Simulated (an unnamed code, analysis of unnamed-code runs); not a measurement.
# Charge state 0 of Zn_B in BP (F-43m)

Aim: the structure, spin and electronic states of Zn_B in BP (F-43m) with charge 0. The model is a cell of 64 host atoms with 1 B taken out and 1 Zn put in.

Main program and level: unnamed code; plane-wave PAW DFT, LDA; relaxation and single points of a defect supercell.

Most raw output is cut from this account.

### 1. The starting structure

The cell holds 64 atoms: 31 B, 32 P and 1 Zn. Its edges and angles: a = 8.981 Å, b = 8.981 Å, c = 8.981 Å, α = 90.0°, β = 90.0°, γ = 90.0°. It derives from BP (space group F-43m). Nearest the centre at fractional (0.500, 0.500, 0.500): Zn57 at 0.00 Å, P8 at 1.94 Å, P53 at 1.94 Å, P31 at 1.94 Å, P46 at 1.94 Å, B27 at 3.18 Å, B19 at 3.18 Å, B12 at 3.18 Å.

Screening for the image-charge correction: ε∞ = 9.30, ε0 = 9.45, computed on the host (DFPT, PBEsol, on the LDA cell), and a cell off the functional's own equilibrium shifts the ionic part.

The cell's shortest repeat is 9.0 Å.

Spin is on, and the cell's moment is fixed at 1 μB.

### 2. Relaxing the atoms, LDA

Random displacements of about 0.05 Å break the site symmetry at the start, so that the relaxation can reach a distorted minimum if there is one. Forces are taken at the zone centre alone. The electron count is odd, so at least one spin is unpaired; this run locks the moment at 1 μB.

The input, q0_M1.relax_smeared/input.yaml:

```yaml
crystal:
  lattice:
    - [8.98063008, 0.0, 0.0]
    - [0.0, 0.0, -8.98063008]
    - [0.0, 8.98063008, 0.0]
  atoms:
    - { symbol: B, position: [0.0, 0.0, 0.0] }
    - { symbol: B, position: [0.0, 0.25, 0.25] }
    - { symbol: B, position: [0.25, 0.0, 0.25] }
    - { symbol: B, position: [0.25, 0.25, 0.0] }
    - { symbol: P, position: [0.125, 0.125, 0.375] }
    - { symbol: P, position: [0.125, 0.375, 0.125] }
    - { symbol: P, position: [0.375, 0.125, 0.125] }
    - { symbol: P, position: [0.375, 0.375, 0.375] }
    - { symbol: B, position: [0.0, 0.0, 0.5] }
    - { symbol: B, position: [0.0, 0.25, 0.75] }
    - { symbol: B, position: [0.25, 0.0, 0.75] }
    - { symbol: B, position: [0.25, 0.25, 0.5] }
    - { symbol: P, position: [0.125, 0.125, 0.875] }
    - { symbol: P, position: [0.125, 0.375, 0.625] }
    - { symbol: P, position: [0.375, 0.125, 0.625] }
    - { symbol: P, position: [0.375, 0.375, 0.875] }
    - { symbol: B, position: [0.0, 0.5, 0.0] }
    - { symbol: B, position: [0.0, 0.75, 0.25] }
    - { symbol: B, position: [0.25, 0.5, 0.25] }
    - { symbol: B, position: [0.25, 0.75, 0.0] }
    - { symbol: P, position: [0.125, 0.625, 0.375] }
    - { symbol: P, position: [0.125, 0.875, 0.125] }
    - { symbol: P, position: [0.375, 0.625, 0.125] }
    - { symbol: P, position: [0.375, 0.875, 0.375] }
    - { symbol: B, position: [0.0, 0.5, 0.5] }
    - { symbol: B, position: [0.0, 0.75, 0.75] }
    - { symbol: B, position: [0.25, 0.5, 0.75] }
    - { symbol: B, position: [0.25, 0.75, 0.5] }
    - { symbol: P, position: [0.125, 0.625, 0.875] }
    - { symbol: P, position: [0.125, 0.875, 0.625] }
    - { symbol: P, position: [0.375, 0.625, 0.625] }
    - { symbol: P, position: [0.375, 0.875, 0.875] }
    - { symbol: B, position: [0.5, 0.0, 0.0] }
    - { symbol: B, position: [0.5, 0.25, 0.25] }
    - { symbol: B, position: [0.75, 0.0, 0.25] }
    - { symbol: B, position: [0.75, 0.25, 0.0] }
    - { symbol: P, position: [0.625, 0.125, 0.375] }
    - { symbol: P, position: [0.625, 0.375, 0.125] }
    - { symbol: P, position: [0.875, 0.125, 0.125] }
    - { symbol: P, position: [0.875, 0.375, 0.375] }
    - { symbol: B, position: [0.5, 0.0, 0.5] }
    - { symbol: B, position: [0.5, 0.25, 0.75] }
    - { symbol: B, position: [0.75, 0.0, 0.75] }
    - { symbol: B, position: [0.75, 0.25, 0.5] }
    - { symbol: P, position: [0.625, 0.125, 0.875] }
    - { symbol: P, position: [0.625, 0.375, 0.625] }
    - { symbol: P, position: [0.875, 0.125, 0.625] }
    - { symbol: P, position: [0.875, 0.375, 0.875] }
    - { symbol: B, position: [0.5, 0.5, 0.0] }
    - { symbol: B, position: [0.5, 0.75, 0.25] }
    - { symbol: B, position: [0.75, 0.5, 0.25] }
    - { symbol: B, position: [0.75, 0.75, 0.0] }
    - { symbol: P, position: [0.625, 0.625, 0.375] }
    - { symbol: P, position: [0.625, 0.875, 0.125] }
    - { symbol: P, position: [0.875, 0.625, 0.125] }
    - { symbol: P, position: [0.875, 0.875, 0.375] }
    - { symbol: Zn, position: [0.5, 0.5, 0.5] }
    - { symbol: B, position: [0.5, 0.75, 0.75] }
    - { symbol: B, position: [0.75, 0.5, 0.75] }
    - { symbol: B, position: [0.75, 0.75, 0.5] }
    - { symbol: P, position: [0.625, 0.625, 0.875] }
    - { symbol: P, position: [0.625, 0.875, 0.625] }
    - { symbol: P, position: [0.875, 0.625, 0.625] }
    - { symbol: P, position: [0.875, 0.875, 0.875] }
  host:
    repeats: [2, 2, 2]
    atoms:
      - { symbol: B, position: [0.0, 0.0, 0.0] }
      - { symbol: B, position: [0.0, 0.5, 0.5] }
      # ... 6 more atoms of the perfect host
basis:
  ecutwfc: 420
  xc_grid: 2
hamiltonian:
  xc: lda
kpoints:
  mp_grid: { grid: [1, 1, 1] }
magnetization:
  spin_polarized: true
  initial_magnetization: 1
  spin_locking: { lock_magnetization: hard }
scf:
  occupations: { method: fermi_dirac, width: 0.01 }
  max_iter: 80
output:
  forces: true
  charged_corrections:
    epsilon: 9.3
    static_epsilon: 9.45
    defect_position: [0.5, 0.5, 0.5]
relax:
  f_tol: 0.01
  max_steps: 80
  random_displacement: { amplitude: 0.05, seed: 7582 }
checkpoint:
  write: "../q0_M1.relax_smeared.run"
  compress: false
  write_wavefunctions: true
  write_every: 100000
```

Command:

```sh
$ dft run input.yaml --threads 4 --pin off --max-ram 8478MiB --backend cpu --events-out ev --progress --plain --runs-dir out
```

It took 27 s on 4 threads of Intel Xeon 6975P-C (Granite Rapids), shared host; peak memory 1.2 GiB.

Step by step:

```csv
step,energy less that of the first step (eV),largest force component (eV/Å)
1,0.0000,4.0511
2,-3.0873,0.8367
3,-3.3988,0.9520
4,-3.5165,0.2564
5,-3.5235,0.0677
6,-3.4914,0.2915
7,-3.5261,0.0338
8,-3.5266,0.0173
9,-3.5268,0.0049
10,-3.5268,0.0021
```

Relaxation step 6 was tried and not accepted.

The atoms that moved most (Å, from the sites as typed, ahead of the random displacement, the mean shift of all atoms taken out):

| atom | dx | dy | dz | length |
| --- | --- | --- | --- | --- |
| P46 | 0.127 | 0.127 | 0.127 | 0.220 |
| P8 | -0.115 | -0.115 | 0.137 | 0.213 |
| P53 | 0.137 | -0.115 | -0.115 | 0.213 |
| P31 | -0.115 | 0.137 | -0.115 | 0.213 |
| B34 | -0.014 | -0.043 | 0.037 | 0.059 |
| B60 | 0.037 | -0.014 | -0.043 | 0.059 |
| B51 | 0.037 | -0.043 | -0.014 | 0.059 |
| B58 | -0.014 | 0.037 | -0.043 | 0.059 |

The largest force component ends at 0.0021 eV/Å, within the tolerance of 0.01 eV/Å. The energy fell by 3.53 eV, counted from the randomly displaced start.

Neighbours of Zn57 at the end:

```
atom  distance (Å)
 P53         2.148
 P31         2.148
  P8         2.149
 P46         2.191
 B19         3.203
 B50         3.204
 B28         3.204
 B44         3.229
 B59         3.229
 B42         3.229
 B51         3.232
 B34         3.232
 B60         3.232
 B12         3.232
 B27         3.232
 B58         3.232
```

### 3. Levels and charges at this geometry

The relaxed structure is kept and the sampling changed to a 2×2×2 shifted mesh. This run also reports how far each state near the gap is spread, and the spin density at the nuclei.

The sampling is now a 2×2×2 shifted mesh.

The input, q0_M1.point/input.yaml:

```yaml
crystal:
  checkpoint: "../q0_M1.relax_smeared.run"
  host: checkpoint
basis:
  ecutwfc: 420
  xc_grid: 2
hamiltonian:
  xc: lda
kpoints:
  mp_grid: { grid: [2, 2, 2], shift: [0.5, 0.5, 0.5] }
magnetization:
  spin_polarized: true
  initial_magnetization: 1
  spin_locking: { lock_magnetization: hard }
scf:
  occupations: { method: fermi_dirac, width: 0.01 }
  max_iter: 80
output:
  forces: true
  eigenvalues: true
  charged_corrections:
    epsilon: 9.3
    static_epsilon: 9.45
    defect_position: [0.5, 0.5, 0.5]
  eigenstates: { localisation: true }
  populations: true
  efg: {}
checkpoint:
  write: "../q0_M1.point.run"
  compress: false
  write_wavefunctions: false
  write_every: 100000
```

The job ended after 38 s (4 threads; peak memory 3.1 GiB; 2.4 min of CPU time).

Under LDA at a 2×2×2 shifted mesh the largest force component on this structure is 0.20 eV/Å, so it isn't at rest in these settings.

States next to the filling edge at the first k-point, on the run's own zero (eigenstates.tsv). The participation number counts the atoms that a state is spread over, of 64; bands count from 0.

```csv
spin,band,energy (eV),occupation,participation,largest share on,share
down,126,8.242,1.00,43.9,B1,0.06
down,127,8.439,1.00,54.7,B17,0.03
down,128,8.762,1.00,12.6,P8,0.22
down,129,8.798,1.00,48.2,P31,0.04
down,130,8.864,1.00,44.8,P46,0.06
down,131,9.535,0.85,22.8,P31,0.10
down,132,9.656,0.00,23.5,P46,0.13
down,133,11.243,0.00,59.4,B3,0.02
down,134,11.269,0.00,60.0,P29,0.02
down,135,11.274,0.00,60.9,P64,0.02
down,136,11.781,0.00,61.2,P21,0.02
up,127,8.419,1.00,54.7,B17,0.03
up,128,8.713,1.00,12.6,P8,0.22
up,129,8.776,1.00,47.7,P31,0.04
up,130,8.822,1.00,44.8,P46,0.06
up,131,9.496,1.00,23.9,P31,0.10
up,132,9.575,1.00,26.5,P46,0.12
up,133,11.230,0.00,59.5,B3,0.02
up,134,11.257,0.00,60.0,P29,0.02
up,135,11.260,0.00,60.9,P64,0.02
up,136,11.767,0.00,61.2,P21,0.02
up,137,11.788,0.00,63.1,P62,0.02
```

Löwdin populations of the atoms near the centre, and their excess over far atoms of the same element, which can also hold differences between inequivalent host sites (the log counts sites from 0):

| atom | distance from the centre (Å) | electrons | excess |
| --- | --- | --- | --- |
| Zn57 | 0.03 | 10.677 | - |
| P31 | 2.15 | 4.725 | 0.510 |
| P8 | 2.16 | 4.724 | 0.509 |
| P53 | 2.16 | 4.725 | 0.510 |
| P46 | 2.17 | 4.642 | 0.427 |
| B42 | 3.20 | 3.710 | -0.002 |
| B59 | 3.21 | 3.710 | -0.002 |
| B44 | 3.21 | 3.710 | -0.002 |

The largest moments in the atoms' spheres: P46 0.05, Zn57 0.04, P8 0.02, P31 0.02, P53 0.02, B19 0.01 μB.

Contact couplings A = (2/3) μ0 ge μB gN μN ρs / (2S h), for each element's most abundant magnetic isotope:

```
atom  isotope  distance from the centre (Å)  contact spin density (e/Å³)  A (MHz)
 P46      31P                          2.17                        0.146     39.1
 P48      31P                          4.92                       0.0330      8.8
 P47      31P                          4.92                       0.0330      8.8
 P45      31P                          4.92                       0.0330      8.8
  P8      31P                          2.16                       0.0220      5.9
 P31      31P                          2.15                       0.0215      5.8
 P53      31P                          2.16                       0.0214      5.7
 P24      31P                          3.72                      -0.0135     -3.6
 P21      31P                          3.71                      -0.0135     -3.6
 P23      31P                          3.72                      -0.0135     -3.6
```

### 4. One more run at this charge

The first relaxation is repeated from another random start, with a change in its input.

The input, q0_M1.try0/input.yaml:

```yaml
crystal:
  lattice:
    - [8.98063008, 0.0, 0.0]
    - [0.0, 0.0, -8.98063008]
    - [0.0, 8.98063008, 0.0]
  atoms:
    - { symbol: B, position: [0.0, 0.0, 0.0] }
    - { symbol: B, position: [0.0, 0.25, 0.25] }
[... 5 atom lines left out ...]
    - { symbol: P, position: [0.375, 0.375, 0.375] }
[... 3 atom lines left out ...]
    - { symbol: B, position: [0.25, 0.25, 0.5] }
[... 6 atom lines left out ...]
    - { symbol: B, position: [0.25, 0.5, 0.25] }
[... 7 atom lines left out ...]
    - { symbol: B, position: [0.25, 0.5, 0.75] }
[... 3 atom lines left out ...]
    - { symbol: P, position: [0.375, 0.625, 0.625] }
[... 10 atom lines left out ...]
    - { symbol: B, position: [0.5, 0.25, 0.75] }
[... 1 atom line left out ...]
    - { symbol: B, position: [0.75, 0.25, 0.5] }
[... 1 atom line left out ...]
    - { symbol: P, position: [0.625, 0.375, 0.625] }
[... 3 atom lines left out ...]
    - { symbol: B, position: [0.5, 0.75, 0.25] }
    - { symbol: B, position: [0.75, 0.5, 0.25] }
[... 1 atom line left out ...]
    - { symbol: P, position: [0.625, 0.625, 0.375] }
[... 3 atom lines left out ...]
    - { symbol: Zn, position: [0.5, 0.5, 0.5] }
[... 6 atom lines left out ...]
    - { symbol: P, position: [0.875, 0.875, 0.875] }
  host:
    repeats: [2, 2, 2]
    atoms:
      - { symbol: B, position: [0.0, 0.0, 0.0] }
      - { symbol: B, position: [0.0, 0.5, 0.5] }
      # ... 6 more atoms of the perfect host
basis:
  ecutwfc: 420
  xc_grid: 2
hamiltonian:
  xc: lda
kpoints:
  mp_grid: { grid: [1, 1, 1] }
magnetization:
  spin_polarized: true
  initial_magnetization: 1
  spin_locking: { lock_magnetization: hard }
scf:
  occupations: { method: fermi_dirac, width: 0.01 }
  max_iter: 80
output:
  forces: true
  charged_corrections:
    epsilon: 9.3
    static_epsilon: 9.45
    defect_position: [0.5, 0.5, 0.5]
relax:
  f_tol: 0.01
  max_steps: 40
  random_displacement: { amplitude: 0.05, seed: 7682 }
  constraints:
    - { sites: [0, 1, 2, 3, 4, 5, 6, 8, 9, 10, 11, 12, 13, 14, 15, 16, 17, 18, 19, 20, 21, 22, 23, 24, 25, 26, 27, 28, 29, 31, 32, 33, 34, 35, 36, 37, 38, 39, 40, 41, 42, 43, 44, 46, 47, 48, 49, 50, 51, 53, 54, 55, 57, 58, 59, 60, 61, 62, 63], fix: xyz }
```

The job ended after 13 s (4 threads; peak memory 1.1 GiB; 47 s of CPU time).

The run converged with other settings, drawn as a test and not checked for convergence; the results below rest on the first set.

What was changed: neighbours alone relax (within 2.8 A).

Its energy stands 0.351 eV above that of the sound run, in free energy, which holds the smearing's entropy term.

From the caveats of place-levels on the LDA run of this state at a 2×2×2 shifted mesh, each cut to its opening words:

- charge 0 (1 μB): its alignment with the host at atomic sites is doubtful: the mean over the far sites moves by -0.0592 eV from their farther parts to their nearer, more than [...]
- charge 0 (1 μB): its sublattices stand up to 0.0035 Å off the host's, which by the two runs' forces adds about +0.01 eV to its energy against the host's, and moves the band [...]
- charge 0 (1 μB): its moments are held at its close (magnetization.spin_locking), by a field of 0.012 eV a Bohr magneton, and its energy and levels are of the state that this [...]

### 5. Summary of results

```yaml
charge: 0
total_moment: 1.00 μB, locked in the input
energy_gained_in_the_first_finished_relaxation_of_this_state_as_set_up: 3.53 eV, from the randomly displaced start
largest_displacement_from_the_ideal_sites: 0.22 Å
neighbours_of_zn57: P 2.15, P 2.15, P 2.15, P 2.19, B 3.20, B 3.20, B 3.20, B 3.23, B 3.23, B 3.23, B 3.23, B 3.23, B 3.23, B 3.23 Å
move_of_zn57_off_its_site: 0.03 Å
states_at_the_filling_edge: filled in part
```

What this shows: At charge 0 the cell relaxes by 3.53 eV from its start (a figure that depends in part on that start) in its first finished relaxation; after the last one (LDA) atoms stand up to 0.22 Å from the ideal sites. place-levels (LDA) holds charge 0 at 1 μB, and puts (0/−1) at 0.15 eV above the valence top, with a gap of 1.14 eV. The energy fell by 3.527 eV from the randomly displaced start; against the sites as typed, P46 ends farthest off, by 0.22 Å, once the mean shift is taken out. Under LDA at a 2×2×2 shifted mesh, some levels at the filling edge are filled in part, under a smearing of 0.01 eV. Under LDA the spin or a carrier reads as spread out; as far as it is, those hyperfine couplings shrink as the cell grows and aren't those of a centre alone. What this leaves open: the images are only 9.0 Å apart; LDA makes the gap too small and tends to spread out bound carriers; force components of up to 0.20 eV/Å remain in a run at the final settings.

[Logs are printed without paths, hosts, clocks, repeated set-up lines and the standing remarks that a program may print on its own settings, such as how far it seeks lower states.]

[Hosts, paths, dates, database ids (printed as entryN), source tags and the programs' standing remarks are cut or masked in the printed files.]

[A defect's name tells the site on which it was built; relaxed atoms can leave that site.]

[For some hosts the program warned that the k-mesh of the response run may be too coarse for force constants and the static dielectric constant; such warnings are not shown here.]
